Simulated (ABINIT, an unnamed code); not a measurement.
# How the form of the self-energy moves the gap of CaC2 (C2/c)

Wanted: the gap of CaC2 (C2/c) under several approximations, with cost.

Calculated with ABINIT 10.8.3; PBEsol and many-body steps on it, plane waves.

## Step 1: The structure

Symmetry: C2/c, No. 15, monoclinic system. Conventional cell: a = 6.596 Å, b = 4.163 Å, c = 7.384 Å, α = 90.00°, β = 107.32°, γ = 90.00°. Ca has 8 C at 2.57 to 2.80 Å nearest. Nearest to C lie 1 C at 1.25 Å and 4 Ca at 2.57 to 2.80 Å. Farther neighbours are not listed.

Coordinates:

```cif
data_structure
_symmetry_space_group_name_H-M 'C2/c'
_symmetry_Int_Tables_number 15
_cell_length_a 6.5957
_cell_length_b 4.1626
_cell_length_c 7.3841
_cell_angle_alpha 90.000
_cell_angle_beta 107.317
_cell_angle_gamma 90.000
_cell_volume 193.54
loop_
_atom_site_label
_atom_site_type_symbol
_atom_site_symmetry_multiplicity
_atom_site_Wyckoff_symbol
_atom_site_fract_x
_atom_site_fract_y
_atom_site_fract_z
_atom_site_occupancy
Ca1 Ca 4 e 0.00000 0.82548 0.75000 1
C1 C 8 f 0.78019 0.35948 0.56012 1
```

The cell and positions are those that the Materials Project relaxed with its own functionals (PBE, PBE+U or r2SCAN), kept fixed.

## Step 2: Empty states on the mesh, 4×4×2 mesh, 336 bands

This step: ABINIT 10.8.3; DFT, PBEsol, plane waves, norm-conserving pseudopotentials.

The sums over transitions need many empty states on a uniform mesh; this step solves for them.

run.abi

```
acell 3*1.0 Angstrom
rprim 
  3.297827767800 -2.081286146600 0.000000000000
  3.297827767800 2.081286146600 0.000000000000
  -2.197991370000 0.000000000000 7.049379776000
ntypat 2
znucl 20 6
natom 6
typat 1 1 2 2 2 2
xred 
  0.174515950000 0.825484050000 0.750000000000
  0.825484050000 0.174515950000 0.250000000000
  0.420705100000 0.139672800000 0.560116910000
  0.860327200000 0.579294900000 0.939883090000
  0.139672800000 0.420705100000 0.060116910000
  0.579294900000 0.860327200000 0.439883090000
pp_dirpath "pseudos"
pseudos "Ca.upf, C.upf"
ecut 37
ngkpt 4 4 2
nshiftk 1
shiftk 0 0 0
kptopt 1
chksymbreak 0
iscf -2
irdden 1
istwfk *1
nband 336
nbdbuf 30
tolwfr 1e-09
nstep 60
prtvol 0
indata_prefix "in"
outdata_prefix "out"
tmpdata_prefix "tmp"
```

Launch:

```sh
$ OMP_NUM_THREADS=1 mpirun -n 8 abinit run.abi > log
```

Numbers of over 12 decimals in the logs are rounded to 6 here.

The log of the run:

```text
.Version 10.8.3 of ABINIT. v10.8.2 released Aug 2026.

 Symmetries : space group C2/c (# 15); Bravais mC (1-face-center monocl.)
[... echo of the input left out ...]
== DATASET  1 ==================================================================
-   mpi_nproc: 8, omp_nthreads: 1 (-1 if OMP is not activated)

--- !DatasetInfo
iteration_state: {dtset: 1, }
dimensions: {natom: 6, nkpt: 14, mband: 336, nsppol: 1, nspinor: 1, nspden: 1, mpw: 7050, }
cutoff_energies: {ecut:  37.0, pawecutdg:  -1.0, }
[...]
4.28083    4.28469    4.29369    4.29965    4.33664    4.33834    4.35297    4.35911
   4.37477    4.39440    4.39649    4.40541    4.42869    4.44793    4.46456    4.47558
 prteigrs : prtvol=0 or 1, do not print more k-points.

== END DATASET(S) ==============================================================
================================================================================

 -outvars: echo values of variables after computation  --------
            nband         336
             nkpt          14
          spgroup          15
 [... the other variables as echoed above ...]

 Calculation completed.
```

The job ended after 3.6 min (8 MPI ranks of Intel Xeon 6975P-C (Granite Rapids), shared host; peak memory 1.2 GiB; 29 min of CPU time).

This step gave:

- gap: 1.892 eV
- k of the valence top: -0.25, 0.25, 0
- k of the conduction bottom: 0.5, 0.5, 0
- least direct gap: 2.592 eV
- k points computed: 14
- lowest point of the top converged band, above the valence top: 108.7008 eV

On this mesh the gap is 1.892 eV.

The density comes from a self-consistent run that is not shown.

## Step 3: Screening, 4×4×2 mesh, 135 bands, screening to 141.5 eV

The RPA dielectric matrix is built and inverted for each q.

This step: RPA screening on PBEsol, plane waves, norm-conserving pseudopotentials.

run.abi: that of step 2 with these lines changed.

```diff
@@ -24,10 +24,11 @@
 chksymbreak 0
-iscf -2
-irdden 1
 istwfk *1
-nband 336
-nbdbuf 30
-tolwfr 1e-09
-nstep 60
-prtvol 0
+occopt 1
+irdwfk 1
+optdriver 3
+nband 135
+ecuteps 5.2
+inclvkb 2
+awtr 1
+symchi 1
 indata_prefix "in"
```

The log of the run:

```text
.Version 10.8.3 of ABINIT. v10.8.2 released Aug 2026.

 Symmetries : space group C2/c (# 15); Bravais mC (1-face-center monocl.)
[... echo of the input left out ...]
== DATASET  1 ==================================================================
-   mpi_nproc: 8, omp_nthreads: 1 (-1 if OMP is not activated)

--- !DatasetInfo
iteration_state: {dtset: 1, }
dimensions: {natom: 6, nkpt: 14, mband: 135, nsppol: 1, nspinor: 1, nspden: 1, mpw: 7050, }
cutoff_energies: {ecut:  37.0, pawecutdg:  -1.0, }
electrons: {nelect:   3.60000000E+01, charge:   0.00000000E+00, occopt:   1.00000000E+00, tsmear:   1.00000000E-02, }

 SCREENING: Calculation of the susceptibility and dielectric matrices

 Based on a program developped by R.W. Godby, V. Olevano, G. Onida, and L. Reining.
 Incorporated in ABINIT by V. Olevano, G.-M. Rignanese, and M. Torrent.
.Using double precision arithmetic ; gwpc =  8

[... cell and pseudopotentials left out ...]
--------------------------------------------------------------------------------

 ==== K-mesh for the wavefunctions ====
 Number of points in the irreducible wedge :    14
[... list of points left out ...]
 Together with  4 symmetry operations and time-reversal symmetry
 yields    32 points in the full Brillouin Zone.

 ==== Q-mesh for the screening function ====
 Number of points in the irreducible wedge :    14
[... list of points left out ...]
 Together with  4 symmetry operations and time-reversal symmetry
 yields    32 points in the full Brillouin Zone.

 setmesh: FFT mesh size selected  =    27x   27x   54
          total number of points  =        39366

 vcoul_init : cutoff-mode = AUXILIARY_FUNCTION
 q-points for optical limit:   1
     1)      0.000010    0.000020    0.000030

- screening: taking advantage of time-reversal symmetry
- Maximum band index for partially occupied states nbvw = 18
- Remaining bands to be divided among processors   nbcw = 117
- Number of bands treated by each node ~14

 Number of electrons calculated from density =   36.0000; Expected =   36.0000
 average of density, n =  0.055127
 r_s =    1.6300
 omega_plasma =   22.6484 [eV]

 calculating chi0 at frequencies [eV] :
  1    0.000000E+00    0.000000E+00
  2    0.000000E+00    2.264844E+01

--------------------------------------------------------------------------------
  q-point number  1        q = ( 0.000000, 0.000000, 0.000000) [r.l.u.]
--------------------------------------------------------------------------------
[... chi0 elements left out ...]
 For q-point:  0.000010 0.000020 0.000030
  dielectric constant =   3.8358
  dielectric constant without local fields =   4.6478

  Average fulfillment of the sum rule on Im[epsilon] for q-point    1 :     68.03  [%]
[... wings left out ...]
  q-point number  2        q = ( 0.250000, 0.000000, 0.000000) [r.l.u.]
--------------------------------------------------------------------------------
[... chi0 elements left out ...]
  Average fulfillment of the sum rule on Im[epsilon] for q-point    2 :     73.53  [%]

 [... 12 further q-points ...]
```

The job ended after 73 s (8 MPI ranks; peak memory 3.4 GiB; 9.7 min of CPU time).

Numbers from this step:

```
ε∞ with local fields, on this mesh, along the program's q direction : 3.836
the same without local fields                                       : 4.648
plasma frequency                                                    : 22.65 eV
plane waves in the screening matrix                                 : 363
```

Local fields lower ε∞ by 17 %. On a Γ-centred mesh this coarse the value itself is usually too large, while a short band sum pulls it down.

## Step 4: G0W0, Godby-Needs plasmon pole

The self-energy is evaluated for the states that the input lists, and the levels follow from it, in one-shot runs by the linearised quasiparticle equation.

This step: G0W0 on PBEsol, plane waves, norm-conserving pseudopotentials.

run.abi: that of step 3 with these lines changed.

```diff
@@ -27,8 +27,19 @@
 irdwfk 1
-optdriver 3
+optdriver 4
 nband 135
+gwcalctyp 0
+ecutsigx 37
+symsigma 1
+nkptgw 3
+kptgw 
+  -0.2500000000 0.2500000000 0.0000000000
+  0.5000000000 0.5000000000 0.0000000000
+  0.0000000000 0.0000000000 0.0000000000
+bdgw 
+  17 20
+  17 20
+  17 20
 ecuteps 5.2
-inclvkb 2
-awtr 1
-symchi 1
+irdscr 1
+ppmodel 1
 indata_prefix "in"
```

The log of the run:

```text
.Version 10.8.3 of ABINIT. v10.8.2 released Aug 2026.

 Symmetries : space group C2/c (# 15); Bravais mC (1-face-center monocl.)
[... echo of the input left out ...]
== DATASET  1 ==================================================================
-   mpi_nproc: 8, omp_nthreads: 1 (-1 if OMP is not activated)

--- !DatasetInfo
iteration_state: {dtset: 1, }
dimensions: {natom: 6, nkpt: 14, mband: 135, nsppol: 1, nspinor: 1, nspden: 1, mpw: 7050, }
cutoff_energies: {ecut:  37.0, pawecutdg:  -1.0, }
electrons: {nelect:   3.60000000E+01, charge:   0.00000000E+00, occopt:   1.00000000E+00, tsmear:   1.00000000E-02, }

 SIGMA: Calculation of the GW corrections

 Based on a program developped by R.W. Godby, V. Olevano, G. Onida, and L. Reining.
 Incorporated in ABINIT by V. Olevano, G.-M. Rignanese, and M. Torrent.
.Using double precision arithmetic ; gwpc =  8

[... cell and pseudopotentials left out ...]
--------------------------------------------------------------------------------

 ==== K-mesh for the wavefunctions ====
 Number of points in the irreducible wedge :    14
[... list of points left out ...]
 Together with  4 symmetry operations and time-reversal symmetry
 yields    32 points in the full Brillouin Zone.

 ==== Q-mesh for screening function ====
 Number of points in the irreducible wedge :    14
[... list of points left out ...]
 Together with  4 symmetry operations and time-reversal symmetry
 yields    32 points in the full Brillouin Zone.

 vcoul_init : cutoff-mode = AUXILIARY_FUNCTION
 q-points for optical limit:   1
     1)      0.000010    0.000020    0.000030
 setmesh: FFT mesh size selected  =    45x   45x   80
          total number of points  =       162000

 Number of electrons calculated from density =   36.0000; Expected =   36.0000
 average of density, n =  0.055127
 r_s =    1.6300
 omega_plasma =   22.6484 [eV]

 === KS Band Gaps ===
  >>>> For spin  1
   Minimum direct gap =   2.5918 [eV], located at k-point      :   0.5000  0.5000  0.0000
   Fundamental gap    =   1.8920 [eV], Top of valence bands at :  -0.2500  0.2500  0.0000
                                       Bottom of conduction at :   0.5000  0.5000  0.0000
 SIGMA fundamental parameters:
 PLASMON POLE MODEL  1
 number of plane-waves for SigmaX                 7007
 number of plane-waves for SigmaC and W            363
 number of plane-waves for wavefunctions          7007
 number of bands                                   135
 number of independent spin polarizations            1
 number of spinorial components                      1
 number of k-points in IBZ                          14
 number of q-points in IBZ                          14
 number of symmetry operations                       4
 number of k-points in BZ                           32
 number of q-points in BZ                           32
 number of frequencies for dSigma/dE                 9
 frequency step for dSigma/dE [eV]                0.25
 number of omega for Sigma on real axis              0
 max omega for Sigma on real axis  [eV]           0.00
 zcut for avoiding poles [eV]                     0.10

 EPSILON^-1 parameters (SCR file):
 dimension of the eps^-1 matrix on file            363
 dimension of the eps^-1 matrix used               363
 number of plane-waves for wavefunctions          7007
 number of bands                                   135
 number of q-points in IBZ                          14
 number of frequencies                               2
 number of real frequencies                          1
 number of imag frequencies                          1

 matrix elements of self-energy operator (all in [eV])

 Perturbative Calculation

--- !SelfEnergy_ee
iteration_state: {dtset: 1, }
kpoint     : [  -0.250,    0.250,    0.000, ]
spin       : 1
KS_gap     :    4.182
QP_gap     :    6.362
Delta_QP_KS:    2.180
data: !SigmaeeData |
     Band     E0 <VxcDFT>   SigX SigC(E0)      Z dSigC/dE  Sig(E)    E-E0       E
       17   2.215 -14.219 -18.194   3.028   0.777  -0.287 -14.956  -0.737   1.478
       18   2.598 -14.613 -18.591   3.111   0.777  -0.287 -15.287  -0.674   1.924
       19   6.780 -12.227  -6.836  -3.527   0.808  -0.238 -10.721   1.506   8.285
       20   7.168 -12.344  -6.782  -3.682   0.807  -0.240 -10.827   1.517   8.685

--- !SelfEnergy_ee
iteration_state: {dtset: 1, }
kpoint     : [   0.500,    0.500,    0.000, ]
spin       : 1
KS_gap     :    2.592
QP_gap     :    4.640
Delta_QP_KS:    2.048
data: !SigmaeeData |
     Band     E0 <VxcDFT>   SigX SigC(E0)      Z dSigC/dE  Sig(E)    E-E0       E
       17   1.801 -14.042 -18.383   3.325   0.774  -0.292 -14.828  -0.787   1.014
       18   1.898 -13.829 -18.124   3.230   0.776  -0.288 -14.656  -0.827   1.071
[...]
--- !SelfEnergy_ee
iteration_state: {dtset: 1, }
kpoint     : [   0.000,    0.000,    0.000, ]
spin       : 1
KS_gap     :    3.505
QP_gap     :    5.729
Delta_QP_KS:    2.224
data: !SigmaeeData |
     Band     E0 <VxcDFT>   SigX SigC(E0)      Z dSigC/dE  Sig(E)    E-E0       E
[...]
18   2.194 -13.944 -16.710   1.842   0.783  -0.277 -14.667  -0.723   1.471
       19   5.699 -11.718  -6.543  -3.336   0.816  -0.226 -10.218   1.500   7.199
       20   6.553 -12.815  -7.266  -3.446   0.810  -0.235 -11.111   1.704   8.256

== END DATASET(S) ==============================================================
================================================================================

 -outvars: echo values of variables after computation  --------
           etotal      0.0000000000E+00
            nband         135
             nkpt          14
          spgroup          15
 [... the other variables as echoed above ...]

 Calculation completed.
```

The job ended after 18 s (8 MPI ranks; peak memory 3 GiB; 2.3 min of CPU time).

Numbers from this step:

- G0W0 gap on the points computed: 3.787 eV
- starting gap on the mesh: 1.892 eV
- k of the valence top: -0.25, 0.25, 0
- k of the conduction bottom: 0.5, 0.5, 0
- Z at the valence top: 0.777
- Z at the conduction bottom: 0.822
- least direct G0W0 gap on the computed points: 4.640 eV

The gap on the mesh goes from 1.89 eV to 3.79 eV, a correction of +1.89 eV.

## Step 5: G0W0, Engel-Farid plasmon pole

run.abi: that of step 4 with these lines changed.

```diff
@@ -43,3 +43,3 @@
 irdscr 1
-ppmodel 1
+ppmodel 4
 indata_prefix "in"
```

The log of the run:

```text
.Version 10.8.3 of ABINIT. v10.8.2 released Aug 2026.

 Symmetries : space group C2/c (# 15); Bravais mC (1-face-center monocl.)
[... echo of the input left out ...]
== DATASET  1 ==================================================================
-   mpi_nproc: 8, omp_nthreads: 1 (-1 if OMP is not activated)

--- !DatasetInfo
iteration_state: {dtset: 1, }
dimensions: {natom: 6, nkpt: 14, mband: 135, nsppol: 1, nspinor: 1, nspden: 1, mpw: 7050, }
cutoff_energies: {ecut:  37.0, pawecutdg:  -1.0, }
electrons: {nelect:   3.60000000E+01, charge:   0.00000000E+00, occopt:   1.00000000E+00, tsmear:   1.00000000E-02, }

 SIGMA: Calculation of the GW corrections

 Based on a program developped by R.W. Godby, V. Olevano, G. Onida, and L. Reining.
 Incorporated in ABINIT by V. Olevano, G.-M. Rignanese, and M. Torrent.
.Using double precision arithmetic ; gwpc =  8

[... cell and pseudopotentials left out ...]
--------------------------------------------------------------------------------

 ==== K-mesh for the wavefunctions ====
 Number of points in the irreducible wedge :    14
[... list of points left out ...]
 Together with  4 symmetry operations and time-reversal symmetry
 yields    32 points in the full Brillouin Zone.

 ==== Q-mesh for screening function ====
 Number of points in the irreducible wedge :    14
[... list of points left out ...]
 Together with  4 symmetry operations and time-reversal symmetry
 yields    32 points in the full Brillouin Zone.

 vcoul_init : cutoff-mode = AUXILIARY_FUNCTION
 q-points for optical limit:   1
     1)      0.000010    0.000020    0.000030
 setmesh: FFT mesh size selected  =    45x   45x   80
          total number of points  =       162000

 Number of electrons calculated from density =   36.0000; Expected =   36.0000
[...]
number of plane-waves for wavefunctions          7007
 number of bands                                   135
 number of q-points in IBZ                          14
 number of frequencies                               2
 number of real frequencies                          1
 number of imag frequencies                          1

 matrix elements of self-energy operator (all in [eV])

 Perturbative Calculation

--- !SelfEnergy_ee
iteration_state: {dtset: 1, }
kpoint     : [  -0.250,    0.250,    0.000, ]
spin       : 1
KS_gap     :    4.182
QP_gap     :    6.459
Delta_QP_KS:    2.278
data: !SigmaeeData |
     Band     E0 <VxcDFT>   SigX SigC(E0)      Z dSigC/dE  Sig(E)    E-E0       E
       17   2.215 -14.219 -18.194   2.838   0.795  -0.258 -15.123  -0.904   1.311
       18   2.598 -14.613 -18.591   2.932   0.795  -0.258 -15.444  -0.832   1.766
       19   6.780 -12.227  -6.836  -3.632   0.822  -0.216 -10.781   1.446   8.226
[...]
--- !SelfEnergy_ee
iteration_state: {dtset: 1, }
kpoint     : [   0.500,    0.500,    0.000, ]
spin       : 1
KS_gap     :    2.592
QP_gap     :    4.721
Delta_QP_KS:    2.129
data: !SigmaeeData |
     Band     E0 <VxcDFT>   SigX SigC(E0)      Z dSigC/dE  Sig(E)    E-E0       E
[...]
--- !SelfEnergy_ee
iteration_state: {dtset: 1, }
kpoint     : [   0.000,    0.000,    0.000, ]
spin       : 1
KS_gap     :    3.505
QP_gap     :    5.848
Delta_QP_KS:    2.343
data: !SigmaeeData |
     Band     E0 <VxcDFT>   SigX SigC(E0)      Z dSigC/dE  Sig(E)    E-E0       E
[...]
19   5.699 -11.718  -6.543  -3.450   0.829  -0.206 -10.288   1.430   7.129
       20   6.553 -12.815  -7.266  -3.535   0.823  -0.214 -11.156   1.659   8.211

== END DATASET(S) ==============================================================
================================================================================

 -outvars: echo values of variables after computation  --------
           etotal      0.0000000000E+00
            nband         135
             nkpt          14
          spgroup          15
 [... the other variables as echoed above ...]

 Calculation completed.
```

The job ended after 12 s (8 MPI ranks; peak memory 2.6 GiB).

Numbers from this step:

```
G0W0 gap on the points computed              : 3.851 eV
starting gap on the mesh                     : 1.892 eV
k of the valence top                         : -0.25, 0.25, 0
k of the conduction bottom                   : 0.5, 0.5, 0
Z at the valence top                         : 0.795
Z at the conduction bottom                   : 0.836
least direct G0W0 gap on the computed points : 4.721 eV
```

Against G0W0 in ABINIT (4×4×2 mesh, 135 bands, screening to 141.5 eV, Godby-Needs plasmon pole), the gap moves by +0.064 eV.

## Step 6: G0W0, von der Linden-Horsch plasmon pole

run.abi: that of step 5 with these lines changed.

```diff
@@ -43,3 +43,3 @@
 irdscr 1
-ppmodel 4
+ppmodel 3
 indata_prefix "in"
```

The log of the run:

```text
.Version 10.8.3 of ABINIT. v10.8.2 released Aug 2026.

 Symmetries : space group C2/c (# 15); Bravais mC (1-face-center monocl.)
[... echo of the input left out ...]
== DATASET  1 ==================================================================
-   mpi_nproc: 8, omp_nthreads: 1 (-1 if OMP is not activated)

--- !DatasetInfo
iteration_state: {dtset: 1, }
dimensions: {natom: 6, nkpt: 14, mband: 135, nsppol: 1, nspinor: 1, nspden: 1, mpw: 7050, }
cutoff_energies: {ecut:  37.0, pawecutdg:  -1.0, }
[...]
Band     E0 <VxcDFT>   SigX SigC(E0)      Z dSigC/dE  Sig(E)    E-E0       E
[...]
19   5.699 -11.718  -6.543  -3.674   0.875  -0.143 -10.405   1.313   7.012
       20   6.553 -12.815  -7.266  -3.729   0.870  -0.149 -11.231   1.585   8.137

== END DATASET(S) ==============================================================
================================================================================

 -outvars: echo values of variables after computation  --------
           etotal      0.0000000000E+00
            nband         135
             nkpt          14
          spgroup          15
 [... the other variables as echoed above ...]

 Calculation completed.
```

It took 12 s on 8 MPI ranks; peak memory 2.6 GiB.

This step gave:

| Property | Result |
| --- | --- |
| G0W0 gap on the points computed | 3.87 eV |
| starting gap on the mesh | 1.892 eV |
| k of the valence top | -0.25, 0.25, 0 |
| k of the conduction bottom | 0.5, 0.5, 0 |
| least direct G0W0 gap on the computed points | 4.785 eV |

Against G0W0 in ABINIT (4×4×2 mesh, 135 bands, screening to 141.5 eV, Godby-Needs plasmon pole), the gap moves by +0.083 eV.

(Part 1 of 2 ends here.)

[Paths, hosts, dates, memory and timing lines, banners, echoed tables and standing remarks are left out of the program output.]

[Logs are printed without paths, hosts, clocks, repeated set-up lines and the standing remarks that a program may print on its own settings, such as how far it seeks lower states.]

[Runs of the session that timed out or met a known fault of the program may be left out.]

[Hosts, paths, dates, database ids (printed as entryN), source tags and the programs' standing remarks are cut or masked in the printed files.]

[G0W0 gaps are taken among the corrected bands and points alone; a level outside them can change the order at an edge.]

[Where the unnamed code stands beside ABINIT at settings called matched, ABINIT's density can come from a denser mesh and the files from another edition; pairs whose starting gaps differed by over 0.03 eV were left out, so agreement reads better than it is.]
